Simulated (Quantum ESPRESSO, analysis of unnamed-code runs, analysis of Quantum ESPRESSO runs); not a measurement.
# Al-H pair in Si: local vibrational mode against experiment (Quantum ESPRESSO)

How near does this set-up come to the measured local vibrational mode? Subject: Al-H pair in Si. Set-up: PBE, GBRV 1.5 PBE, 32-site cell, PBE lattice, k: the zone centre alone, smearing 0.5 eV. The model is a cell of 32 host atoms with Al put on another atom's site and H put in between. The frequencies come from force constants among the defect atom and its neighbours, with the masses of the isotopes named.

**The experiment.** Si-H stretch, 1H: 2201 cm⁻¹, by IR absorption (quoted in “Local vibrational modes of impurities in silicon”, 2008, M.D. McCluskey, quoting earlier work (1987)).

Method: Quantum ESPRESSO plane-wave DFT, PBE, GBRV 1.5 PBE potentials; relaxation of all atoms of a defect supercell, in Quantum ESPRESSO 7.5.

### Step 1. Starting point

The cell holds 33 atoms: 31 Si, 1 Al and 1 H. Cell: a = 9.471 Å, b = 9.471 Å, c = 9.471 Å, α = 109.5°, β = 109.5°, γ = 109.5°. It derives from Si (space group Fd-3m). Nearest the centre at fractional (0.441, 0.500, 0.500): H33 at 0.57 Å, Al11 at 0.99 Å, Si23 at 2.08 Å, Si27 at 2.60 Å, Si26 at 2.61 Å, Si32 at 2.62 Å, Si7 at 3.41 Å, Si2 at 3.41 Å.

The host's primitive cell comes from a first run (Quantum ESPRESSO plane-wave DFT, PBE, GBRV 1.5 PBE potentials; relaxation of cell and atoms of a defect-free cell): vectors of 3.867, 3.867 and 3.867 Å. That is 20.44 Å³ an atom, 2.1 % over the diffraction cell's volume. The supercell is built on it.

### Step 2. Relaxation, charge 0

Every later number rests on the structure around the defect, so the atoms are relaxed at the host's lattice first.

pw.in

```
&CONTROL
  calculation = 'relax'
  prefix = 'pwscf'
  outdir = './tmp'
  pseudo_dir = './pseudo'
  tprnfor = .true.
  disk_io = 'low'
  nstep = 70
  forc_conv_thr = 0.00039
  etot_conv_thr = 0.0001
/
&SYSTEM
  ibrav = 0
  nat = 33
  ntyp = 3
  ecutwfc = 45
  ecutrho = 360
  nbnd = 68
  occupations = 'smearing'
  smearing = 'gaussian'
  degauss = 0.03674932
  nosym = .true.
/
&ELECTRONS
  conv_thr = 3d-08
  electron_maxstep = 100
  mixing_beta = 0.5
/
&IONS
  ion_dynamics = 'bfgs'
/
ATOMIC_SPECIES
Si    28.0850 si_pbe_v1.uspp.F.UPF
Al    26.9815 al_pbe_v1.uspp.F.UPF
H      1.0080 h_pbe_v1.4.uspp.F.UPF
CELL_PARAMETERS angstrom
  -5.4682344339    5.4682344339    5.4682344339
   5.4682344339   -5.4682344339    5.4682344339
   5.4682344339    5.4682344339   -5.4682344339
ATOMIC_POSITIONS crystal
Si     0.0013639327    0.0015028048    0.5025742057
Si     0.0018931718    0.2511283646    0.2524355697
Si    -0.0013702278    0.4975961385   -0.0020206099
Si     0.0000669342    0.7478621963    0.7487944508
Si     0.2509233469    0.0023637807    0.2519170993
Si     0.2476971426    0.2498677076   -0.0008317821
Si     0.2515510451    0.5000327316    0.7489901314
Si     0.2518999069    0.7510347479    0.5024086902
Si     0.4994550093   -0.0024207391   -0.0005899750
Si     0.5003846883    0.2513403577    0.7487892613
Al     0.5459806421    0.4999426804    0.5010370514
Si     0.4988256620    0.7489995100    0.2474344489
Si     0.7479407710    0.0002611237    0.7497895134
Si     0.7514945562    0.2514663459    0.4994025646
Si     0.7494783239    0.4986651601    0.2475777408
Si     0.7491934775    0.7475659137   -0.0016797188
Si     0.0025205843    0.0016137883    0.2510428134
Si     0.0013970471    0.2516340050    0.0025530828
Si     0.0006549539    0.4982530656    0.7490460533
Si     0.0004034069    0.7482376117    0.5005069817
Si     0.2495184702    0.0019554452    0.0006219912
Si     0.2519243718    0.2519428522    0.7502235151
Si     0.2214925245    0.4983264363    0.4997994590
Si     0.2489622449    0.7490686868    0.2474489376
Si     0.4998755087    0.0014308305    0.7488647266
Si     0.5025834575    0.2513235327    0.5013954498
Si     0.5014741896    0.4989672427    0.2506224484
Si     0.5010766137    0.7515821777   -0.0007622957
Si     0.7508553662    0.0014028346    0.5025207952
Si     0.7502867275    0.2523602662    0.2506934394
Si     0.7521455916    0.5000422270    0.0000614662
Si     0.7520402947    0.7509005623    0.7496875526
H      0.3812078672    0.5008660888    0.4996617025
K_POINTS gamma
```

Started as:

```bash
$ OMP_NUM_THREADS=1 mpirun -n 4 pw.x -in pw.in > pw.out
```

The program printed:

```text
This program is part of the open-source Quantum ESPRESSO suite
     for quantum simulation of materials; please cite
         "P. Giannozzi et al., J. Phys.:Condens. Matter 21 395502 (2009);
         "P. Giannozzi et al., J. Phys.:Condens. Matter 29 465901 (2017);
         "P. Giannozzi et al., J. Chem. Phys. 152 154105 (2020);
          URL
     in publications or presentations arising from this work. More details at

     gamma-point specific algorithms are used

     Subspace diagonalization in iterative solution of the eigenvalue problem:
     a serial algorithm will be used

     --------------------
     sticks:   dense  smooth     PW     G-vecs:    dense   smooth      PW
     Min        2163    1085    272               127317    45077    5635
     Max        2166    1086    273               127320    45080    5636
     Sum        8659    4343   1089               509275   180313   22543

     Using Slab Decomposition

     bravais-lattice index     =            0
     lattice parameter (alat)  =      17.8981  a.u.
     unit-cell volume          =    4413.6508 (a.u.)^3
     number of atoms/cell      =           33
     number of atomic types    =            3
     number of electrons       =       128.00
     number of Kohn-Sham states=           68
     kinetic-energy cutoff     =      45.0000  Ry
     charge density cutoff     =     360.0000  Ry
     scf convergence threshold =      3.0E-08
     mixing beta               =       0.5000
     number of iterations used =            8  plain     mixing
     energy convergence thresh.=      1.0E-04
     force convergence thresh. =      3.9E-04
     Exchange-correlation=  SLA  PW   PBX  PBC
                           (   1   4   3   4   0   0   0)
     nstep                     =           70

     celldm(1)=  17.898087  celldm(2)=   0.000000  celldm(3)=   0.000000
     celldm(4)=   0.000000  celldm(5)=   0.000000  celldm(6)=   0.000000

     crystal axes: (cart. coord. in units of alat)
               a(1) = (  -0.577350   0.577350   0.577350 )
               a(2) = (   0.577350  -0.577350   0.577350 )
               a(3) = (   0.577350   0.577350  -0.577350 )

     reciprocal axes: (cart. coord. in units 2 pi/alat)
               b(1) = ( -0.000000  0.866025  0.866025 )
               b(2) = (  0.866025 -0.000000  0.866025 )
               b(3) = (  0.866025  0.866025  0.000000 )

     PseudoPot. # 1 for Si read from file:
     si_pbe_v1.uspp.F.UPF
     Pseudo is Ultrasoft + core correction, Zval =  4.0
     Generated by new atomic code, or converted to UPF format
     Using radial grid of  899 points,  6 beta functions with:
                l(1) =   0
                l(2) =   0
                l(3) =   1
                l(4) =   1
                l(5) =   2
                l(6) =   2
     Q(r) pseudized with  8 coefficients,  rinner =    0.900   0.900   0.900
                                                       0.900   0.900

     PseudoPot. # 2 for Al read from file:
     al_pbe_v1.uspp.F.UPF
     Pseudo is Ultrasoft + core correction, Zval =  3.0
     Generated by new atomic code, or converted to UPF format
     Using radial grid of  893 points,  3 beta functions with:
                l(1) =   0
                l(2) =   1
                l(3) =   2
     Q(r) pseudized with  8 coefficients,  rinner =    0.900   0.900   0.900
                                                       0.900   0.900

     PseudoPot. # 3 for H  read from file:
     h_pbe_v1.4.uspp.F.UPF
     Pseudo is Ultrasoft, Zval =  1.0
     Generated by new atomic code, or converted to UPF format
     Using radial grid of  615 points,  2 beta functions with:
                l(1) =   0
                l(2) =   0
     Q(r) pseudized with  8 coefficients,  rinner =    0.700

     atomic species   valence    mass     pseudopotential
     Si                4.00    28.08500     Si( 1.00)
     Al                3.00    26.98150     Al( 1.00)
     H                 1.00     1.00800     H ( 1.00)

     No symmetry found

   Cartesian axes

     site n.     atom                  positions (alat units)
         1        Si     tau(   1) = (   0.2902415   0.2900812  -0.2885062  )
         2        Si     tau(   2) = (   0.2896397   0.0018477   0.0003383  )
         3        Si     tau(   3) = (   0.2869118  -0.2892450   0.2876628  )
         4        Si     tau(   4) = (   0.8640565   0.0005769  -0.0004996  )
         5        Si     tau(   5) = (   0.0019385   0.2889503   0.0007910  )
         6        Si     tau(   6) = (   0.0007729  -0.0017334   0.2877494  )
         7        Si     tau(   7) = (   0.5758906   0.2889687   0.0014974  )
         8        Si     tau(   8) = (   0.5782414   0.0018902   0.2889788  )
         9        Si     tau(   9) = (  -0.2900987   0.2894175   0.2873035  )
        10        Si     tau(  10) = (   0.2885279   0.5760995   0.0016950  )
        11        Al     tau(  11) = (   0.2626938   0.3158539   0.3145902  )
        12        Si     tau(  12) = (   0.2872943  -0.0015816   0.5775759  )
        13        Si     tau(  13) = (   0.0012181   0.8645642  -0.0009166  )
        14        Si     tau(  14) = (  -0.0003612   0.5770216   0.2907295  )
        15        Si     tau(  15) = (  -0.0018680   0.2877461   0.5776769  )
        16        Si     tau(  16) = (  -0.0019095  -0.0000301   0.8651242  )
        17        Si     tau(  17) = (   0.1444161   0.1454632  -0.1425527  )
[...]
25        Si     tau(  25) = (   0.1445801   0.7201344  -0.1429279  )
        26        Si     tau(  26) = (   0.1444158   0.4345458   0.1457876  )
        27        Si     tau(  27) = (   0.1432496   0.1461443   0.4329082  )
        28        Si     tau(  28) = (   0.1441893  -0.1450696   0.7236630  )
        29        Si     tau(  29) = (  -0.1425661   0.7228271   0.1441860  )
        30        Si     tau(  30) = (  -0.1427401   0.4322159   0.4341406  )
        31        Si     tau(  31) = (  -0.1455165   0.1455874   0.7229155  )
        32        Si     tau(  32) = (   0.4321743   0.4334903   0.4348910  )
        33        H      tau(  33) = (   0.3575645   0.2193951   0.2207858  )

     number of k points=     1  Gaussian smearing, width (Ry)=  0.0367
                       cart. coord. in units 2pi/alat
        k(    1) = (   0.0000000   0.0000000   0.0000000), wk =   2.0000000

     Dense  grid:   254638 G-vectors     FFT dimensions: ( 120, 120, 120)

     Smooth grid:    90157 G-vectors     FFT dimensions: (  80,  80,  80)

     Initial potential from superposition of free atoms

     starting charge     127.9767, renormalised to     128.0000
[...]
atom    5 type  1   force =     0.00015646    0.00002341   -0.00004843
     atom    6 type  1   force =     0.00020341    0.00002961   -0.00014769
     atom    7 type  1   force =     0.00001640   -0.00012955   -0.00003685
     atom    8 type  1   force =     0.00019835   -0.00006298   -0.00010374
     atom    9 type  1   force =     0.00003618    0.00020764   -0.00003850
     atom   10 type  1   force =    -0.00007482   -0.00016118    0.00003252
     atom   11 type  2   force =    -0.00016770    0.00019367    0.00025088
     atom   12 type  1   force =     0.00007076   -0.00005499   -0.00014898
     atom   13 type  1   force =    -0.00001899   -0.00004593    0.00001169
     atom   14 type  1   force =     0.00032975   -0.00036160    0.00036443
     atom   15 type  1   force =     0.00036276    0.00032676   -0.00040622
     atom   16 type  1   force =    -0.00003553   -0.00007066    0.00001857
[...]
Total force =     0.001649     Total SCF correction =     0.000007
     Energy error            =      6.4E-06 Ry
     Gradient error          =      4.1E-04 Ry/Bohr

     number of scf cycles    =  20
     number of bfgs steps    =  19

     energy             old  =    -304.9857505646 Ry
     energy             new  =    -304.9857569589 Ry

     CASE: energy            _new < energy            _old

     new trust radius        =       0.0022920167 bohr
     new conv_thr            =       0.0000000003 Ry

ATOMIC_POSITIONS (crystal)
Si               0.0028604231       -0.0002330714        0.4999891195
Si              -0.0104595300        0.2432849951        0.2430868128
Si               0.0029607741        0.5002802587       -0.0005072959
Si               0.0058904257        0.7547989922        0.7546617311
Si               0.2478773538       -0.0029312243        0.2480876775
Si               0.2478588058        0.2483978844       -0.0030766534
Si               0.2466510411        0.5001869948        0.7567226582
Si               0.2464622708        0.7571999483        0.5001322178
Si               0.5033805509        0.0006681498        0.0005631193
Si               0.4996971346        0.2488609725        0.7520103645
Al               0.5567079709        0.5002165581        0.5001575131
Si               0.4996230941        0.7519532395        0.2487862194
Si               0.7510562343        0.0033900695        0.7512838058
Si               0.7513051564        0.2456436349        0.5001100321
Si               0.7514773643        0.5002169166        0.2453630399
Si               0.7509874772        0.7515238716        0.0033166779
[...]
NEW-OLD atomic charge density approx. for the potential

     negative rho (up, down):  1.052E-05 0.000E+00

     Self-consistent Calculation

     iteration #  1     ecut=    45.00 Ry     beta= 0.50
     Davidson diagonalization with overlap
     ethr =  1.00E-06,  avg # of iterations =  2.0

     Threshold (ethr) on eigenvalues was too large:
     Diagonalizing with lowered threshold

     Davidson diagonalization with overlap
     ethr =  5.57E-10,  avg # of iterations = 18.0

     negative rho (up, down):  1.026E-05 0.000E+00

     total energy              =    -304.98576083 Ry
     estimated scf accuracy    <       0.00000142 Ry

     iteration #  2     ecut=    45.00 Ry     beta= 0.50
     Davidson diagonalization with overlap
     ethr =  1.11E-09,  avg # of iterations = 11.0

     negative rho (up, down):  1.016E-05 0.000E+00

     total energy              =    -304.98576095 Ry
     estimated scf accuracy    <       0.00000049 Ry

     iteration #  3     ecut=    45.00 Ry     beta= 0.50
     Davidson diagonalization with overlap
     ethr =  3.82E-10,  avg # of iterations =  5.0

     negative rho (up, down):  1.006E-05 0.000E+00

     total energy              =    -304.98576104 Ry
     estimated scf accuracy    <       0.00000014 Ry

     iteration #  4     ecut=    45.00 Ry     beta= 0.50
     Davidson diagonalization with overlap
     ethr =  1.06E-10,  avg # of iterations = 12.0

     negative rho (up, down):  1.003E-05 0.000E+00

     total energy              =    -304.98576105 Ry
     estimated scf accuracy    <       0.00000002 Ry

     iteration #  5     ecut=    45.00 Ry     beta= 0.50
     Davidson diagonalization with overlap
     ethr =  1.62E-11,  avg # of iterations = 11.0

     negative rho (up, down):  1.002E-05 0.000E+00

     total energy              =    -304.98576105 Ry
     estimated scf accuracy    <          7.6E-10 Ry

     iteration #  6     ecut=    45.00 Ry     beta= 0.50
     Davidson diagonalization with overlap
     ethr =  5.93E-13,  avg # of iterations =  5.0

     negative rho (up, down):  1.001E-05 0.000E+00

     End of self-consistent calculation

          k = 0.0000 0.0000 0.0000 ( 11272 PWs)   bands (ev):

    -5.8723  -4.1444  -3.9441  -3.9439  -3.9076  -3.9027  -3.9025  -3.8746
    -3.8709  -3.8707  -3.8101  -3.8098  -3.2477  -1.9522  -1.8350  -1.8349
    -1.7565  -1.7563  -1.4325   0.1747   0.4407   0.4472   0.4474   0.4807
     0.4841   0.4845   0.5153   0.5157   0.6877   0.6881   1.0324   1.9265
     2.1698   2.1700   2.2340   2.2344   2.2594   2.2735   2.2736   2.2972
     2.4503   2.6024   2.6026   3.0643   3.1505   3.1506   3.1771   3.3201
     3.3204   4.4888   4.5151   4.5154   4.5459   4.6236   4.6564   4.6564
     4.6613   4.7303   4.7307   5.0807   5.0809   5.8692   6.0742   6.0752
     6.5012   6.5771   6.7695   6.7696

     the Fermi energy is     6.2903 ev

!    total energy              =    -304.98576105 Ry
     estimated scf accuracy    <          2.6E-10 Ry
     smearing contrib. (-TS)   =      -0.09357536 Ry
     internal energy E=F+TS    =    -304.89218570 Ry

     The total energy is F=E-TS. E is the sum of the following terms:
     one-electron contribution =      77.98263204 Ry
     hartree contribution      =      19.06420814 Ry
     xc contribution           =    -138.56368540 Ry
     ewald contribution        =    -263.37534048 Ry

     convergence has been achieved in   6 iterations

     negative rho (up, down):  1.001E-05 0.000E+00

     Forces acting on atoms (cartesian axes, Ry/au):

[...]
atom   26 type  1   force =    -0.00003248    0.00007613    0.00017585
     atom   27 type  1   force =    -0.00005185    0.00018652    0.00009689
     atom   28 type  1   force =     0.00008523   -0.00003201    0.00013833
     atom   29 type  1   force =     0.00011035    0.00001746    0.00007430
     atom   30 type  1   force =     0.00036380   -0.00009646   -0.00006033
     atom   31 type  1   force =     0.00009509    0.00013141   -0.00001962
     atom   32 type  1   force =    -0.00023429    0.00004319    0.00006797
     atom   33 type  3   force =    -0.00013539    0.00006648    0.00017269

     Total force =     0.001280     Total SCF correction =     0.000022
     Energy error            =      4.1E-06 Ry
     Gradient error          =      3.6E-04 Ry/Bohr

     bfgs converged in  21 scf cycles and  20 bfgs steps
     (criteria: energy <  1.0E-04 Ry, force <  3.9E-04 Ry/Bohr)

     End of BFGS Geometry Optimization

     Final energy             =    -304.9857610541 Ry

     File ./tmp/pwscf.bfgs deleted, as requested
Begin final coordinates

ATOMIC_POSITIONS (crystal)
[...]
Si               0.5007486110        0.2329083306        0.5001301846
Si               0.5009791558        0.5001541747        0.2328050795
Si               0.5002942784        0.7504867473       -0.0005037510
Si               0.7531022786       -0.0031567420        0.4999219221
Si               0.7472006653        0.2507027314        0.2506045682
Si               0.7532022642        0.5001981395       -0.0034116514
Si               0.7680773711        0.7675343804        0.7674554477
H                0.3724137356        0.5002625129        0.4986853832
End final coordinates

=------------------------------------------------------------------------------=
   JOB DONE.
=------------------------------------------------------------------------------=
```

Elapsed: 4.4 min, on 4 MPI ranks of Intel Xeon Platinum 8488C (Sapphire Rapids), shared host; peak memory 1.7 GiB; 17 min of CPU time.

The run converged, but on settings that a careful run would not use, so its numbers are not the defect's.

[end of part 1 of 2]

[Logs are printed without paths, hosts, clocks, repeated set-up lines and the standing remarks that a program may print on its own settings, such as how far it seeks lower states.]

[Hosts, paths, dates, database ids (printed as entryN), source tags and the programs' standing remarks are cut or masked in the printed files.]

[For some hosts the program warned that the k-mesh of the response run may be too coarse for force constants and the static dielectric constant; such warnings are not shown here.]
